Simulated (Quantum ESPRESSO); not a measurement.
# ZrO2 (Cubic zirconia): modes at Γ and the response to a field, part 3 of 4

Which modes does ZrO2 (Cubic zirconia) have at the zone centre?

Quantum ESPRESSO 7.5; DFT LDA, scalar-relativistic, plane waves, JTH PAW pseudopotentials.

So far. Step 6 (Modes with the sum rule): The rule moves no optical mode by more than 0.1 cm⁻¹. Step 7 (Modes along a direction of q (1 0 0)): The field moves one mode, from 266 to 665 cm⁻¹; the others stay.

The database entry behind the starting cell differs from later determinations by our own check (about 0.5 % short), so it need not match the best structure at ambient conditions.

## (9) Linear response at Γ, volume × 0.94

It starts from a fresh copy of the ground state of step 8.

File ph.in:

```
phonons
 &inputph
    prefix='x',
    outdir='./tmp',
    fildyn='s.dyn',
    tr2_ph=1.0d-18,
    epsil=.true.,
 /
0.000000000000 0.000000000000 0.000000000000
```

Command:

```bash
$ OMP_NUM_THREADS=1 mpirun -n 4 ph.x -nk 4 -in ph.in > ph.out
```

Output:

```text
[banners, grids, parts of the stress and lines that vanish by symmetry left out]
[banner, memory and clock lines left out]
Program PHONON v.7.5

     ./tmp/x.save/

     file Zr.upf: wavefunction(s)  5S 5P 4D 0D renormalized
     file O.upf: wavefunction(s)  0S 2P 0P renormalized

     IMPORTANT: XC functional enforced from input :
     Exchange-correlation= PW
                           (   1   4   0   0   0   0   0)
     Any further DFT definition will be discarded
     Please, verify this is what you really want

     G-vector sticks info

     Check: negative core charge=   -0.000002
     Reading collected, re-writing distributed wavefunctions in ./tmp/

     Number and degeneracy of irreps per q-point
       N         xq(1)         xq(2)         xq(3)   N irreps
       1   0.000000000   0.000000000   0.000000000       3
        3   3   3

     Calculation of q =    0.0000000   0.0000000   0.0000000

     phonons

     bravais-lattice index     =            0
     lattice parameter (alat)  =       6.5755  a.u.
     unit-cell volume          =     201.0319 (a.u.)^3
     number of atoms/cell      =            3
     number of atomic types    =            2
     kinetic-energy cut-off    =      60.0000  Ry
     charge density cut-off    =     480.0000  Ry
     convergence threshold     =      1.0E-18
     beta                      =       0.7000
     number of iterations used =            4
     Exchange-correlation= PW
                           (   1   4   0   0   0   0   0)

     celldm(1)=    6.57547  celldm(2)=    0.00000  celldm(3)=    0.00000
     celldm(4)=    0.00000  celldm(5)=    0.00000  celldm(6)=    0.00000

     crystal axes: (cart. coord. in units of alat)
               a(1) = ( -0.7071  0.0000  0.7071 )
               a(2) = (  0.0000  0.7071  0.7071 )
               a(3) = ( -0.7071  0.7071  0.0000 )

     reciprocal axes: (cart. coord. in units 2 pi/alat)
               b(1) = ( -0.7071 -0.7071  0.7071 )
               b(2) = (  0.7071  0.7071  0.7071 )
               b(3) = ( -0.7071  0.7071 -0.7071 )

     Atoms inside the unit cell:

     Cartesian axes

     site n.  atom      mass           positions (alat units)
        1  Zr     91.2240   tau(    1) = (    0.00000    0.00000    0.00000  )
        2  O      15.9990   tau(    2) = (   -1.06066    1.06066    1.06066  )
        3  O      15.9990   tau(    3) = (   -0.35355    0.35355    0.35355  )

     Computing dynamical matrix for
                    q = (   0.0000000   0.0000000   0.0000000 )

     49 Sym.Ops. (with q -> -q+G )

     G cutoff =  525.6961  (  35749 G-vectors)     FFT grid: ( 45, 45, 45)
     G cutoff =  262.8481  (  12627 G-vectors)  smooth grid: ( 36, 36, 36)
     number of k points=    29
                       cart. coord. in units 2pi/alat
        k(    1) = (   0.0000000   0.0000000   0.0000000), wk =   0.0039062
        k(    2) = (  -0.0883883   0.0883883  -0.0883883), wk =   0.0312500
        k(    3) = (  -0.1767767   0.1767767  -0.1767767), wk =   0.0312500
        [... further k-points left out ...]

     PseudoPot. # 1 for Zr read from file:
     ./pseudo/Zr.upf
     Pseudo is Projector augmented-wave + core cor, Zval = 12.0
     Shape of augmentation charge: BESSEL
     Using radial grid of 1072 points,  6 beta functions with:
                l(1) =   0
                l(2) =   0
                l(3) =   1
                l(4) =   1
                l(5) =   2
                l(6) =   2
     Q(r) pseudized with 0 coefficients

     PseudoPot. # 2 for O  read from file:
     ./pseudo/O.upf
     Pseudo is Projector augmented-wave + core cor, Zval =  6.0
     Shape of augmentation charge: SINC**2
     Using radial grid of  943 points,  4 beta functions with:
                l(1) =   0
                l(2) =   0
                l(3) =   1
                l(4) =   1
     Q(r) pseudized with 0 coefficients

     Mode symmetry, O_h (m-3m)  point group:

     Electric field:
     Dielectric constant
     Born effective charges as d Force / d E

     Atomic displacements:
     There are    3 irreducible representations

     Representation     1      3 modes -  To be done

     Representation     2      3 modes -  To be done

     Representation     3      3 modes -  To be done

     Alpha used in Ewald sum =   2.8000

     Electric Fields Calculation

      iter #   1   av.it.:   7.2
      thresh= 1.000E-02 alpha_mix =  0.700 |ddv_scf|^2 =  2.189E-08

      iter #   2   av.it.:  13.0
      thresh= 1.480E-05 alpha_mix =  0.700 |ddv_scf|^2 =  8.757E-10

      iter #   3   av.it.:  12.9
      thresh= 2.959E-06 alpha_mix =  0.700 |ddv_scf|^2 =  3.148E-11

      iter #   4   av.it.:  13.0
      thresh= 5.611E-07 alpha_mix =  0.700 |ddv_scf|^2 =  9.036E-13

      iter #   5   av.it.:  12.9
      thresh= 9.506E-08 alpha_mix =  0.700 |ddv_scf|^2 =  1.503E-14

      iter #   6   av.it.:  12.7
      thresh= 1.226E-08 alpha_mix =  0.700 |ddv_scf|^2 =  3.029E-17

      iter #   7   av.it.:  12.9
      thresh= 5.503E-10 alpha_mix =  0.700 |ddv_scf|^2 =  1.660E-18

      iter #   8   av.it.:  13.1
      thresh= 1.288E-10 alpha_mix =  0.700 |ddv_scf|^2 =  6.517E-21

     End of electric fields calculation

          Dielectric constant in cartesian axis

          (       5.761965395      -0.000000000      -0.000000000 )
          (      -0.000000000       5.761965395       0.000000000 )
          (      -0.000000000       0.000000000       5.761965395 )

          Effective charges (d Force / dE) in cartesian axis without acoustic sum rule applied (asr)

           atom    1  Zr    Mean Z*:        5.75887
      Ex  (        5.75887        0.00000        0.00000 )
      Ey  (        0.00000        5.75887       -0.00000 )
      Ez  (        0.00000       -0.00000        5.75887 )
           atom    2  O     Mean Z*:       -2.87500
      Ex  (       -2.87500        0.00000        0.00000 )
      Ey  (        0.00000       -2.87500       -0.00000 )
      Ez  (        0.00000       -0.00000       -2.87500 )
           atom    3  O     Mean Z*:       -2.87500
      Ex  (       -2.87500        0.00000        0.00000 )
      Ey  (        0.00000       -2.87500       -0.00000 )
      Ez  (        0.00000       -0.00000       -2.87500 )

          Effective charges Sum: Mean:        0.00887
              0.00887        0.00000        0.00000
              0.00000        0.00887       -0.00000
              0.00000       -0.00000        0.00887

          Effective charges (d Force / dE) in cartesian axis with asr applied:
           atom    1  Zr    Mean Z*:        5.75591
      E*x (        5.75591       -0.00000       -0.00000 )
      E*y (       -0.00000        5.75591        0.00000 )
      E*z (        0.00000        0.00000        5.75591 )
           atom    2  O     Mean Z*:       -2.87796
      E*x (       -2.87796       -0.00000        0.00000 )
      E*y (        0.00000       -2.87796       -0.00000 )
      E*z (       -0.00000       -0.00000       -2.87796 )
           atom    3  O     Mean Z*:       -2.87796
      E*x (       -2.87796        0.00000        0.00000 )
      E*y (        0.00000       -2.87796        0.00000 )
      E*z (       -0.00000        0.00000       -2.87796 )

     Representation #   1 modes #   1   2   3

     Self-consistent Calculation

      iter #   1   av.it.:   7.2
      thresh= 1.000E-02 alpha_mix =  0.700 |ddv_scf|^2 =  7.791E-07

      iter #   2   av.it.:  12.9
      thresh= 8.827E-05 alpha_mix =  0.700 |ddv_scf|^2 =  1.794E-08

      iter #   3   av.it.:  12.7
      thresh= 1.339E-05 alpha_mix =  0.700 |ddv_scf|^2 =  9.413E-12

      iter #   4   av.it.:  13.3
      thresh= 3.068E-07 alpha_mix =  0.700 |ddv_scf|^2 =  8.885E-14

      iter #   5   av.it.:  12.2
      thresh= 2.981E-08 alpha_mix =  0.700 |ddv_scf|^2 =  2.370E-16

      iter #   6   av.it.:  12.1
      thresh= 1.540E-09 alpha_mix =  0.700 |ddv_scf|^2 =  5.112E-18

[...]
End of self-consistent calculation

     Convergence has been achieved

     Representation #   2 modes #   4   5   6

     Self-consistent Calculation

[...]
End of self-consistent calculation

     Convergence has been achieved

     Representation #   3 modes #   7   8   9

     Self-consistent Calculation

[...]
iter #   2   av.it.:  13.3
      thresh= 9.874E-05 alpha_mix =  0.700 |ddv_scf|^2 =  6.861E-08

      iter #   3   av.it.:  13.1
      thresh= 2.619E-05 alpha_mix =  0.700 |ddv_scf|^2 =  9.290E-11

      iter #   4   av.it.:  12.6
      thresh= 9.638E-07 alpha_mix =  0.700 |ddv_scf|^2 =  1.310E-12

      iter #   5   av.it.:  12.8
      thresh= 1.144E-07 alpha_mix =  0.700 |ddv_scf|^2 =  1.794E-14

      iter #   6   av.it.:  12.8
      thresh= 1.339E-08 alpha_mix =  0.700 |ddv_scf|^2 =  1.509E-16

      iter #   7   av.it.:  12.4
      thresh= 1.228E-09 alpha_mix =  0.700 |ddv_scf|^2 =  2.016E-18

      iter #   8   av.it.:  12.5
      thresh= 1.420E-10 alpha_mix =  0.700 |ddv_scf|^2 =  2.258E-20

     End of self-consistent calculation

     Convergence has been achieved

     Number of q in the star =    1
     List of q in the star:
          1   0.000000000   0.000000000   0.000000000

          Dielectric constant in cartesian axis

          (       5.761965395      -0.000000000      -0.000000000 )
          (      -0.000000000       5.761965395       0.000000000 )
          (      -0.000000000       0.000000000       5.761965395 )

          Effective charges (d Force / dE) in cartesian axis without acoustic sum rule applied (asr)

           atom    1  Zr    Mean Z*:        5.75887
      Ex  (        5.75887        0.00000        0.00000 )
      Ey  (        0.00000        5.75887       -0.00000 )
      Ez  (        0.00000       -0.00000        5.75887 )
           atom    2  O     Mean Z*:       -2.87500
      Ex  (       -2.87500        0.00000        0.00000 )
      Ey  (        0.00000       -2.87500       -0.00000 )
      Ez  (        0.00000       -0.00000       -2.87500 )
           atom    3  O     Mean Z*:       -2.87500
      Ex  (       -2.87500        0.00000        0.00000 )
      Ey  (        0.00000       -2.87500       -0.00000 )
      Ez  (        0.00000       -0.00000       -2.87500 )

          Effective charges Sum: Mean:        0.00887
              0.00887        0.00000        0.00000
              0.00000        0.00887       -0.00000
              0.00000       -0.00000        0.00887

          Effective charges (d Force / dE) in cartesian axis with asr applied:
           atom    1  Zr    Mean Z*:        5.75591
      E*x (        5.75591       -0.00000       -0.00000 )
      E*y (       -0.00000        5.75591        0.00000 )
      E*z (        0.00000        0.00000        5.75591 )
           atom    2  O     Mean Z*:       -2.87796
      E*x (       -2.87796       -0.00000        0.00000 )
      E*y (        0.00000       -2.87796       -0.00000 )
      E*z (       -0.00000       -0.00000       -2.87796 )
           atom    3  O     Mean Z*:       -2.87796
      E*x (       -2.87796        0.00000        0.00000 )
      E*y (        0.00000       -2.87796        0.00000 )
      E*z (       -0.00000        0.00000       -2.87796 )

     Diagonalizing the dynamical matrix

     q = (    0.000000000   0.000000000   0.000000000 )

 **************************************************************************
     freq (    1) =      -0.027735 [THz] =      -0.925140 [cm-1]
     freq (    2) =      -0.027735 [THz] =      -0.925140 [cm-1]
     freq (    3) =      -0.027735 [THz] =      -0.925140 [cm-1]
     freq (    4) =       9.947190 [THz] =     331.802558 [cm-1]
     freq (    5) =       9.947190 [THz] =     331.802558 [cm-1]
     freq (    6) =       9.947190 [THz] =     331.802558 [cm-1]
     freq (    7) =      19.111643 [THz] =     637.495789 [cm-1]
     freq (    8) =      19.111643 [THz] =     637.495789 [cm-1]
     freq (    9) =      19.111643 [THz] =     637.495789 [cm-1]
 **************************************************************************

     Mode symmetry, O_h (m-3m)  point group:

     freq (   1-   3) =         -0.9  [cm-1]   --> T_1u G_15  G_4- I
     freq (   4-   6) =        331.8  [cm-1]   --> T_1u G_15  G_4- I
     freq (   7-   9) =        637.5  [cm-1]   --> T_2g G_25' G_5+ R
```

Run time: 1.9 min. Hardware: 4 MPI ranks of Arm Neoverse V2, shared host; 7.6 min of CPU time.

Numbers from this step:

```yaml
miss_of_the_charge_sum_rule: 0.008870 e
largest_acoustic_frequency_at_the_zone_centre_before_the_sum_rule: -0.93 cm⁻¹
highest_optical_zone_centre_mode_no_lo_to_term: 637.5 cm⁻¹
lowest_optical_zone_centre_mode: 331.8 cm⁻¹
mean_high_frequency_dielectric_constant: 5.762
largest_born_charge_in_size_third_of_the_trace: 5.759 e
```

Born charge (rows field, columns displacement), before the sum rule (e), principal values of the symmetric part by kind of site:

```csv
atom,atoms with these values,low,middle,high,mean
Zr1,1,5.76,5.76,5.76,5.76
O2,2,-2.88,-2.88,-2.88,-2.88
```

In full for Zr1:

```
5.76 0.00 0.00
0.00 5.76 0.00
0.00 0.00 5.76
```

High-frequency dielectric tensor:

```
5.76 0.00 0.00
0.00 5.76 0.00
0.00 0.00 5.76
```

The highest optical mode without the LO-TO term lies at 637.5 cm⁻¹, and the lowest at 331.8 cm⁻¹.

## (10) Self-consistent run for the response, volume × 0.97

File scf.in:

```
 &control
    calculation='scf',
    prefix='x',
    outdir='./tmp',
    pseudo_dir='./pseudo',
    tprnfor=.true.,
    tstress=.true.,
 /
 &system
    ibrav=0,
    nat=3,
    ntyp=2,
    ecutwfc=60.0,
    ecutrho=480.0,
    occupations='fixed',
    nbnd=14,
 /
 &electrons
    conv_thr=1.0d-12,
    mixing_beta=0.7,
    electron_maxstep=100,
 /
ATOMIC_SPECIES
 Zr     91.2240  Zr.upf
 O      15.9990  O.upf
CELL_PARAMETERS angstrom
    -2.486341218    0.000000000    2.486341218
     0.000000000    2.486341218    2.486341218
    -2.486341218    2.486341218    0.000000000
ATOMIC_POSITIONS crystal
 Zr     0.000000000   0.000000000   0.000000000
 O      0.750000000   0.750000000   0.750000000
 O      0.250000000   0.250000000   0.250000000
K_POINTS automatic
 8 8 8 0 0 0
```

Command:

```bash
$ OMP_NUM_THREADS=1 mpirun -n 4 pw.x -nk 4 -in scf.in > scf.out
```

Output:

```text
[banners, grids, parts of the stress and lines that vanish by symmetry left out]
[banner, memory and clock lines left out]
Program PWSCF v.7.5

[...]
kinetic-energy cutoff     =      60.0000  Ry
     charge density cutoff     =     480.0000  Ry
     scf convergence threshold =      1.0E-12
[...]
Exchange-correlation= SLA PW NOGX NOGC
                           (   1   4   0   0   0   0   0)
[...]
48 Sym. Ops., with inversion, found
[...]
number of k points=    29
[...]
End of self-consistent calculation
[...]
highest occupied, lowest unoccupied level (ev):    12.8487   16.2711
!    total energy              =    -381.23779642 Ry
[...]
convergence has been achieved in  20 iterations
[...]
atom    1 type  1   force =    -0.00000000    0.00000000   -0.00000000
     atom    2 type  2   force =     0.00000000    0.00000000   -0.00000000
     atom    3 type  2   force =     0.00000000    0.00000000    0.00000000
     Total force =     0.000000     Total SCF correction =     0.000000
[...]
total   stress  (Ry/bohr**3)                   (kbar)     P=       83.18
[...]
XML data file, charge density, pseudopotentials, collected wavefunctions
```

Wall time 8.5 s (4 MPI ranks); 34 s of CPU time.

Read from the output:

* volume per atom: 10.25 Å³
* pressure: 8.318 GPa
* gap on the k-mesh: 3.422 eV

## (11) Linear response at Γ, volume × 0.97

It starts from a fresh copy of the ground state of step 10.

ph.in is that of step 9.

Command:

```bash
$ OMP_NUM_THREADS=1 mpirun -n 4 ph.x -nk 4 -in ph.in > ph.out
```

Output:

```text
[banners, grids, parts of the stress and lines that vanish by symmetry left out]
[banner, memory and clock lines left out]
Program PHONON v.7.5

[...]
Exchange-correlation= PW
                           (   1   4   0   0   0   0   0)
[...]
kinetic-energy cut-off    =      60.0000  Ry
     charge density cut-off    =     480.0000  Ry
     convergence threshold     =      1.0E-18
[...]
Exchange-correlation= PW
                           (   1   4   0   0   0   0   0)
[...]
q = (   0.0000000   0.0000000   0.0000000 )
     49 Sym.Ops. (with q -> -q+G )
     G cutoff =  536.8225  (  36685 G-vectors)     FFT grid: ( 48, 48, 48)
     G cutoff =  268.4112  (  13107 G-vectors)  smooth grid: ( 36, 36, 36)
     number of k points=    29
[...]
Mode symmetry, O_h (m-3m)  point group:
[...]
Dielectric constant
[...]
End of electric fields calculation
          Dielectric constant in cartesian axis
[...]
Effective charges Sum: Mean:        0.00891
[...]
Effective charges (d Force / dE) in cartesian axis with asr applied:
           atom    1  Zr    Mean Z*:        5.74328
[...]
atom    2  O     Mean Z*:       -2.87164
[...]
atom    3  O     Mean Z*:       -2.87164
[...]
q = (    0.000000000   0.000000000   0.000000000 )
[...]
freq (    1) =      -0.018727 [THz] =      -0.624660 [cm-1]
     freq (    2) =      -0.018727 [THz] =      -0.624660 [cm-1]
     freq (    3) =      -0.018727 [THz] =      -0.624660 [cm-1]
     freq (    4) =       8.951168 [THz] =     298.578810 [cm-1]
     freq (    5) =       8.951168 [THz] =     298.578810 [cm-1]
     freq (    6) =       8.951168 [THz] =     298.578810 [cm-1]
     freq (    7) =      18.244853 [THz] =     608.582802 [cm-1]
     freq (    8) =      18.244853 [THz] =     608.582802 [cm-1]
     freq (    9) =      18.244853 [THz] =     608.582802 [cm-1]
[...]
Mode symmetry, O_h (m-3m)  point group:
     freq (   1-   3) =         -0.6  [cm-1]   --> T_1u G_15  G_4- I
     freq (   4-   6) =        298.6  [cm-1]   --> T_1u G_15  G_4- I
     freq (   7-   9) =        608.6  [cm-1]   --> T_2g G_25' G_5+ R
```

Elapsed: 2 min, on 4 MPI ranks.

Read from the output:

* miss of the charge sum rule: 0.008910 e
* largest acoustic frequency at the zone centre before the sum rule: -0.62 cm⁻¹
* highest optical zone-centre mode (no LO-TO term): 608.6 cm⁻¹
* lowest optical zone-centre mode: 298.6 cm⁻¹
* mean high-frequency dielectric constant: 5.779
* largest Born charge in size (third of the trace): 5.746 e

Born charge (rows field, columns displacement), before the sum rule (e), principal values of the symmetric part by kind of site:

```csv
atom,atoms with these values,low,middle,high,mean
Zr1,1,5.75,5.75,5.75,5.75
O2,2,-2.87,-2.87,-2.87,-2.87
```

In full for O2:

```
-2.87  0.00  0.00
 0.00 -2.87  0.00
 0.00  0.00 -2.87
```

The highest optical mode without the LO-TO term lies at 608.6 cm⁻¹, -28.9 from the run before, and the lowest at 298.6 cm⁻¹.

## (12) Self-consistent run for the response, volume × 1.03

Changes to scf.in since step 10:

```diff
@@ -26,5 +26,5 @@
 CELL_PARAMETERS angstrom
-    -2.486341218    0.000000000    2.486341218
-     0.000000000    2.486341218    2.486341218
-    -2.486341218    2.486341218    0.000000000
+    -2.536583870    0.000000000    2.536583870
+     0.000000000    2.536583870    2.536583870
+    -2.536583870    2.536583870    0.000000000
 ATOMIC_POSITIONS crystal
```

Command:

```bash
$ OMP_NUM_THREADS=1 mpirun -n 4 pw.x -nk 4 -in scf.in > scf.out
```

Output:

```text
[banners, grids, parts of the stress and lines that vanish by symmetry left out]
[banner, memory and clock lines left out]
Program PWSCF v.7.5

[...]
kinetic-energy cutoff     =      60.0000  Ry
     charge density cutoff     =     480.0000  Ry
     scf convergence threshold =      1.0E-12
[...]
Exchange-correlation= SLA PW NOGX NOGC
                           (   1   4   0   0   0   0   0)
[...]
48 Sym. Ops., with inversion, found
[...]
number of k points=    29
[...]
End of self-consistent calculation
[...]
highest occupied, lowest unoccupied level (ev):    11.8417   15.1095
!    total energy              =    -381.23808224 Ry
[...]
convergence has been achieved in  23 iterations
[...]
atom    1 type  1   force =     0.00000000    0.00000000    0.00000000
     atom    2 type  2   force =     0.00000000    0.00000000    0.00000000
     atom    3 type  2   force =     0.00000000    0.00000000   -0.00000000
     Total force =     0.000000     Total SCF correction =     0.000000
[...]
total   stress  (Ry/bohr**3)                   (kbar)     P=      -79.73
[...]
XML data file, charge density, pseudopotentials, collected wavefunctions
```

The job ended after 9.8 s (4 MPI ranks).

Numbers from this step:

| Quantity | Value |
| --- | --- |
| volume per atom | 10.88 Å³ |
| pressure | -7.973 GPa |
| gap on the k-mesh | 3.268 eV |

(Continued in part 4 of 4.)

[Host names and launcher messages were left out of these logs when they were recorded.]

[Logs are printed without paths, hosts, clocks, repeated set-up lines and the standing remarks that a program may print on its own settings, such as how far it seeks lower states.]

[Hosts, paths, dates, database ids (printed as entryN), source tags and the programs' standing remarks are cut or masked in the printed files.]
